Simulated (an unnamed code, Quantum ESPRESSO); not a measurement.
# Bands by layer and vacuum level of trilayer H-MoS2

Aim: the bands that angle-resolved photoemission would see on trilayer H-MoS2, and the vacuum level.

Program: the unnamed code and Quantum ESPRESSO 7.5. Level of theory: DFT, PBE, plane-wave PAW, default files, scalar-relativistic, in the first sound run; inputs show where later runs differ. Results are calculated unless marked as measured.

### Step 1. The starting structure

It takes space group R3m (No. 160, trigonal). The conventional cell has a = 3.160 Å, b = 3.160 Å, c = 18.450 Å, α = 90.00°, β = 90.00°, γ = 120.00°. Nearest to Mo lie 6 S at 2.39 Å. Nearest to S lie 3 Mo at 2.39 Å. Nearest to S lie 3 Mo at 2.39 Å. Farther neighbours and most contacts between anions are not listed.

### Step 2. The crystal that the slab is cut from

The crystal itself, as given and without relaxation, is the reference for what the surface changes.

The input, input.yaml:

```yaml
crystal:
  lattice:
    - [1.58, 0.9122134253, 6.15]
    - [-1.58, 0.9122134253, 6.15]
    - [0.0, -1.8244268506, 6.15]
  atoms:
    - { symbol: Mo, position: [0.0, 0.0, 0.0] }
    - { symbol: S, position: [0.417, 0.417, 0.417] }
    - { symbol: S, position: [0.25, 0.25, 0.25] }
kpoints:
  mp_grid: { grid: [10, 10, 10] }
scf:
  occupations: { method: fermi_dirac, width: 0.02 }
  n_extra_bands: 12
hamiltonian:
  xc: pbe
  pseudopotentials: { kind: paw }
output:
  forces: true
  stress: true
  efg: { contact_densities: true }
  dos:
    projected: true
    de: 0.05
    e_range: [-30, 12]
    nscf_kmesh: { grid: [14, 14, 14] }
```

Launch:

```sh
> dft run input.yaml --threads 4 --pin off --max-ram 12288MiB --backend cpu --events-out ev --progress --plain --runs-dir out
```

Numbers of over 12 decimals in the logs are rounded to 6 here.

The log of the run:

```text
basis.fft_grid_basis auto: the FFT boxes are laid along the combinations [[1, 0, -1], [0, 1, -1], [0, 0, 1]] of the cell's own vectors, 3.160, 3.160 and 6.415 Å long. The dense box has 24×24×45 points. Along the cell's own vectors, as sized, it would have 45×45×45, 3.52 times as many. Of the 6 symmetry operations that the crystal satisfies within crystal.symmetry.tolerance (time reversal apart; of a slab, those that  [...]
scf.n_extra_bands = 12 over 13 filled bands (N_el = 26.0): the run solves 25 bands
Mo: output.efg is read without spin–orbit coupling, which moves field gradients at and beside such atoms by some per cent and up to a factor of two; PAW files take it under magnetization.noncollinear and magnetization.spin_orbit
Engine: dft, aarch64-unknown-linux-gnu
Pseudopotentials: kind: paw
Pseudopotential: Mo, paw, valence charge 14, recommended cutoff 420 eV (normal), Mo.paw
Pseudopotential: S, paw, valence charge 6, recommended cutoff 420 eV (normal), S.paw
Functional definition: PBE
  parameter kappa = 0.804
  parameter beta = 0.066725
  exchange = pbe_x(kappa = kappa, mu = beta*pi^2/3)
  correlation = pbe_c(beta = beta)
Crystal: 3 atoms, lattice volume = 53.184 Å³
Basis set: ecut = 420 eV, 1011 PW (Γ), FFT grids on a1−a3, a2−a3, a3, exchange–correlation on 48×48×90 points (8 copies of the dense FFT grid, shifted against one another)
Bands: 25, of which v1, the nominal top of the filled ones, is band 13 counted from 1 (12 counted from 0)
Symmetry: 6 space group operations
Space group: R3m (ITA 160), of the structure as read, at distance tolerance 3.8e-5 Å
k-points: 116 of 1000 (time reversal used)
Non-local potential: Mo, projectors of the file, l = 0: 3, l = 1: 2, l = 2: 2, l = 3: 1
Non-local potential: S, projectors of the file, l = 0: 2, l = 1: 2, l = 2: 2
PAW form: soft (Blöchl's): semilocal exchange-correlation on the pseudo side does not see the compensation charge
PAW one-centre angular grid: Mo, 590 points (default); XC on 64 Gauss nodes
PAW one-centre angular grid: S, 110 points (default); XC on 64 Gauss nodes
Initial density: superposition of atomic densities (neutral atoms: chi_scale 0, normalization atom), corrected by the library's trained network
Initial wavefunctions: pseudopotential atomic-orbital guess
Functional: x = pbe(κ = 0.804, μ = 0.219515), c = pbe(β = 0.066725)
SCF iter   1: F=—  HF=-6762.746361 eV  |F-HF|=—  |Δ(HF+E_count)|=         —  Δρ=5.58e-3  dr2=4.19e-3  ethr=1.77e-3  ⟨swp⟩=6.3  Hψ=15747  notcnv=0  defer=121
preconditioner: auto → none  [insulator: Δε(μ)=0.959 eV  Ē_g=13.358 eV  σ=0.020 eV  W_gap=1.00  n_scr=16 (ndim 8)  ℏωp=21.6 eV  f_vac=0.016  D(μ)=0.00/eV (n_scr^D=0)  ε∞_Penn≈3.6]
SCF iter   2: F=—  HF=-6762.750563 eV  |F-HF|=—  |Δ(HF+E_count)|=   4.20e-3  Δρ=2.96e-3  dr2=2.32e-3  ethr=1.61e-5  ⟨swp⟩=2.6  Hψ=5321  notcnv=0  defer=903
SCF iter   3: F=—  HF=-6762.753343 eV  |F-HF|=—  |Δ(HF+E_count)|=   2.78e-3  Δρ=2.62e-3  dr2=9.69e-3  ethr=8.92e-6  ⟨swp⟩=2.0  Hψ=3291  notcnv=0  defer=903  recentre
SCF iter   4: F=—  HF=-6762.752384 eV  |F-HF|=—  |Δ(HF+E_count)|=   9.59e-4  Δρ=5.50e-4  dr2=1.35e-4  ethr=8.92e-6  ⟨swp⟩=2.0  Hψ=3274  notcnv=0  defer=903
SCF iter   5: F=—  HF=-6762.752424 eV  |F-HF|=—  |Δ(HF+E_count)|=   4.00e-5  Δρ=1.16e-4  dr2=1.43e-5  ethr=5.19e-7  ⟨swp⟩=2.0  Hψ=2912  notcnv=0  defer=903
SCF iter   6: F=—  HF=-6762.752422 eV  |F-HF|=—  |Δ(HF+E_count)|=   2.02e-6  Δρ=6.21e-5  dr2=2.02e-6  ethr=5.50e-8  ⟨swp⟩=2.1  Hψ=2625  notcnv=0  defer=903
SCF iter   7: F=—  HF=-6762.752423 eV  |F-HF|=—  |Δ(HF+E_count)|=   8.24e-7  Δρ=1.91e-5  dr2=1.57e-7  ethr=7.78e-9  ⟨swp⟩=2.0  Hψ=2813  notcnv=0  defer=903
SCF iter   8: F=-6762.752423 eV  HF=-6762.752423 eV  |F-HF|=2.69e-8  |Δ(HF+E_count)|=   1.95e-7  Δρ=5.67e-6  dr2=6.98e-9  ethr=3.85e-10  ⟨swp⟩=10.2  Hψ=14145  notcnv=0
SCF 1 converged in 8 iterations: F = -6762.752423 eV  dr2 = 6.98e-9
  greatest PAW one-centre occupation: 0.998 electrons in one spin orbital (limit 2), on the Mo atom at site 0 (counted from 0), in its partial waves of l = 0
NSCF: frozen V_eff on 288 k-points
SCF converged after 8 iterations
Free energy (F): -6762.752423 eV
Harris-Foulkes:  -6762.752423 eV  (|F-HF|=2.69e-8)
Internal energy: -6762.752423 eV  (E = F + TS)
E sigma→0 (E₀):  -6762.752423 eV
Fermi energy:    11.553779 eV
--- Per-component energies (eV) ---
  E_band       = -154.285414
  E_kinetic    = 657.951510
  E_local      = -1989.398900  (includes V_loc(G=0)·N_el)
  E_nonlocal   = 199.331197
  E_hartree    = 768.656538
  E_xc         = -379.222624
  E_vxc        = -405.973619  (∫ρ·V_xc dr)
  E_paw        = -4401.667583  (= ΣΔE_a)
  E_vpaw       = -153.507980  (= ΣTr[D̂ρ^β])
  E_aug_tail   = 0.000037  (compensation charges beyond the density's cutoff)
  E_ewald      = -1618.402598
  E_smearing   = -0.000000  (= −TS)
  E_closure    = 0.000000  (closes the sum)
  Σ components = -6762.752423   (vs F -6762.752423, Δ=0.00e0)
--- Forces (eV/Å), atoms counted from 1 ---
  atom   1  Mo     0.00000000     0.00000000     0.08646798
  atom   2  S      0.00000000     0.00000000     0.43477373
  atom   3  S     -0.00000000    -0.00000000    -0.52126481
  max |Σ_I F_I| component: 2.31e-5 eV/Å
--- Stress (GPa, compression-positive) ---
        4.550634       0.000000       0.000000
        0.000000       4.550634       0.000000
       -0.000000       0.000000       6.953106
  P = ⅓ Tr σ = 5.3515 GPa (53.515 kbar)
--- PAW observables at the nuclei: V_zz in 10²¹ V/m², potentials from the cell's mean, atoms counted from 1 ---
  atom   1  Mo V_zz =    -7.995329   η = 0.0000   by run symmetry: allowed
            electrostatic potential = -6351.310025 V   contact ρ = 595255.541473 e/Å³
  atom   2  S  V_zz =    -5.543418   η = 0.0000   by run symmetry: allowed
            electrostatic potential = -1636.822632 V   contact ρ = 19771.249909 e/Å³
  atom   3  S  V_zz =    -5.772411   η = 0.0000   by run symmetry: allowed
            electrostatic potential = -1636.831334 V   contact ρ = 19771.142828 e/Å³
--- Band table (eV; the first three rows and the last of 116) ---
  k-point 0: bands = [... 9 lower, 8.7432, 8.7432, 9.8203, 9.9178, 13.1094, 13.1094, 13.5304, 13.5304, ... 8 higher]
  k-point 1: bands = [... 9 lower, 8.2248, 8.5051, 9.8266, 10.0760, 13.0111, 13.0790, 13.3238, 13.4100, ... 8 higher]
  k-point 2: bands = [... 9 lower, 7.9891, 8.2098, 9.6405, 9.8179, 12.4064, 13.0171, 13.3552, 13.8897, ... 8 higher]
  k-point 115: bands = [... 9 lower, 7.5934, 8.7705, 8.7705, 11.0948, 13.2047, 13.2047, 13.3971, 13.3971, ... 8 higher]
```

It took 9.8 s on 4 threads of Arm Neoverse V2, shared host; peak memory 0.51 GiB; 37 s of CPU time.

Reading the cycles: dr2 is the Hartree energy of the density residual (eV), the measure of convergence; HF is the Harris–Foulkes estimate of the energy, which meets the free energy F at convergence.

Numbers from this step:

- free energy: -6762.7524 eV
- Fermi energy: 11.55 eV
- symmetry operations: 6
- pressure: 5.351 GPa
- gap on the k-mesh: 0.9526 eV
- zero of energy: valence-band maximum
- share of occupied states in no projected shell: 0.0108 of the occupied states in the window

The DOS has structure finer than the step of the table below, so its rows give means over 1 eV, whole bins alone (the curve runs from -16.6 to 11.6 eV). Peaks (eV: height): total -12.9: 5.37, -4.0: 5.12, 1.5: 4.56, 2.2: 4.98; S 3p -6.2: 2.55, -4.6: 2.62, -4.0: 3.00, -2.8: 2.52; Mo 4d -4.0: 1.94, -1.5: 2.46, 1.6: 3.25, 2.2: 2.67; S 3s -12.9: 4.29; Mo 5p* 8.6: 2.59, 9.8: 3.86, 10.8: 2.62, 11.3: 2.72.

* holds the states left over by the projection beside any projected weight of its own. DOS against E, zero at the valence-band maximum; means over each step; values in states/eV/cell:

```tsv
E (eV)	total	S 3p	Mo 4d	S 3s	Mo 5p*	Mo 5s
-16	0	0	0	0	0	0
-15	0.256	0.00654	0.00197	0.147	0.00110	0.0990
-14	0.850	0.0356	0.0339	0.614	0.0101	0.156
-13	2.89	0.0699	0.398	2.34	0.0271	0.0583
-12	0	0	0	0	0	0
-11	0	0	0	0	0	0
-10	0	0	0	0	0	0
-9	0	0	0	0	0	0
-8	0	0	0	0	0	0
-7	0.287	0.188	0.0691	0.00986	0.00440	0.0162
-6	2.56	1.59	0.806	0.0528	0.0395	0.0712
-5	2.16	1.34	0.585	0.137	0.0411	0.0578
-4	2.72	1.64	0.930	0.0781	0.0458	0.0278
-3	2.37	1.47	0.796	0.0454	0.0496	0.00817
-2	2.40	1.60	0.680	0.0532	0.0545	0.0137
-1	1.45	0.510	0.872	0.0244	0.0314	0.0108
0	0.0594	0.0233	0.0321	0.00293	7.7e-4	3.0e-4
1	1.14	0.324	0.749	0.0172	0.0366	0.0144
2	3.78	1.30	2.22	0.0809	0.137	0.0404
3	1.77	0.744	0.846	0.0613	0.117	0.00521
4	1.30	0.558	0.603	0.0772	0.0625	0.00376
5	0.0470	0.00278	0.00179	4.7e-4	0.0258	0.0162
6	0.759	0.0498	0.0227	0.0312	0.449	0.206
7	1.21	0.0773	0.0284	0.0579	0.811	0.235
8	2.20	0.1000	0.0447	0.0530	1.75	0.254
9	2.18	0.0625	0.0419	0.0294	1.93	0.117
10	2.55	0.0459	0.0482	0.0131	2.35	0.0869
11	2.61	0.0360	0.0248	0.00976	2.45	0.0888
```

Maxima picked by a test of local sharpness, so broad peaks and shoulders can be missing; peaks within 0.45 eV of a curve's cut are left out. Valence peaks, by row:

```tsv
photon energy (eV)	binding energy (eV)	height (% of the maximum within 13 eV)	main shell	its share (%)
21.2	6.2	78.39	Mo 4d	54.26
21.2	5.85	63.86	Mo 4d	52.53
21.2	4.7	81.75	S 3p	50.56
21.2	4	100	Mo 4d	56.27
21.2	3.25	49.94	Mo 4d	62.03
21.2	2.75	83.08	Mo 4d	50.08
21.2	1.5	95.33	Mo 4d	77.23
150	12.95	100	S 3s	92.33
150	6.2	56.64	S 3p	82.42
150	5.85	47.75	S 3p	82.68
150	4.7	69.15	S 3p	78.05
150	4	70.31	S 3p	81.04
150	3.2	31.31	S 3p	79.26
150	2.75	64.39	S 3p	83.89
150	1.55	44.24	S 3p	64.14
1487	12.95	100	S 3s	88.29
1487	6.2	27.76	Mo 4d	61.09
1487	5.85	22.78	Mo 4d	58.72
1487	4.7	33.75	Mo 4d	47.57
1487	4	35.71	Mo 4d	62.81
1487	3.25	17.69	Mo 4d	69.83
1487	2.75	29.19	Mo 4d	56.82
1487	1.5	36.5	Mo 4d	80.41
5415	12.95	100	S 3s	96.37
5415	6.2	9.322	Mo 4d	48.71
5415	4.65	15.77	S 3s	47.09
5415	4	11.46	Mo 4d	52.41
5415	2.75	9.578	Mo 4d	46.36
5415	1.5	11.31	Mo 4d	69.45
```

Recipe: projected DOS times atomic cross section and asymmetry factor (linear light, 0° from the polarisation), occupied states only, Fermi edge at 20 K, a Lorentzian width of 0.1 eV growing by 0 eV per eV of binding energy, and a resolution of 0.15 eV. Curves are cut 10 eV under the photon energy, above any shell that the free atom's threshold puts out of reach, or at the lower edge of the window: 11.2 eV at 21.2 eV, 16.7 eV at 150 eV, 16.7 eV at 1486.7 eV and 16.7 eV at 5414.7 eV. Matrix elements of the solid and inelastic losses aren't modelled, nor non-dipole terms, which matter above 3 keV.

How the area divides among the shells (%):

```tsv
shell	21.2 eV	150 eV	1486.7 eV	5414.7 eV
Mo 5s	0.0	0.5	1.3	4.3
Mo 4d	55.1	11.9	38.8	16.5
S 3s	0.0	27.2	41.3	71.5
S 3p	44.7	60.3	18.3	7.2
```

Cross sections used, in Mb an electron:

```tsv
shell	21.2 eV	150 eV	1486.7 eV	5414.7 eV
Mo 5s	0.022	0.0084	2.2e-4	1.8e-5
Mo 4d	5.0	0.047	8.4e-4	1.1e-5
S 3s	-	0.067	9.8e-4	4.3e-5
S 3p	1.1	0.071	2.5e-4	3.5e-6
```

(Part 1 of 6 ends here.)

[Logs are printed without paths, hosts, clocks, repeated set-up lines and the standing remarks that a program may print on its own settings, such as how far it seeks lower states.]

[Hosts, paths, dates, database ids (printed as entryN), source tags and the programs' standing remarks are cut or masked in the printed files.]

[Maps of the electrostatic potential energy from the unnamed code leave out the sawtooth potential of an applied field or a dipole correction, so their vacuum need not be flat; work functions include it.]
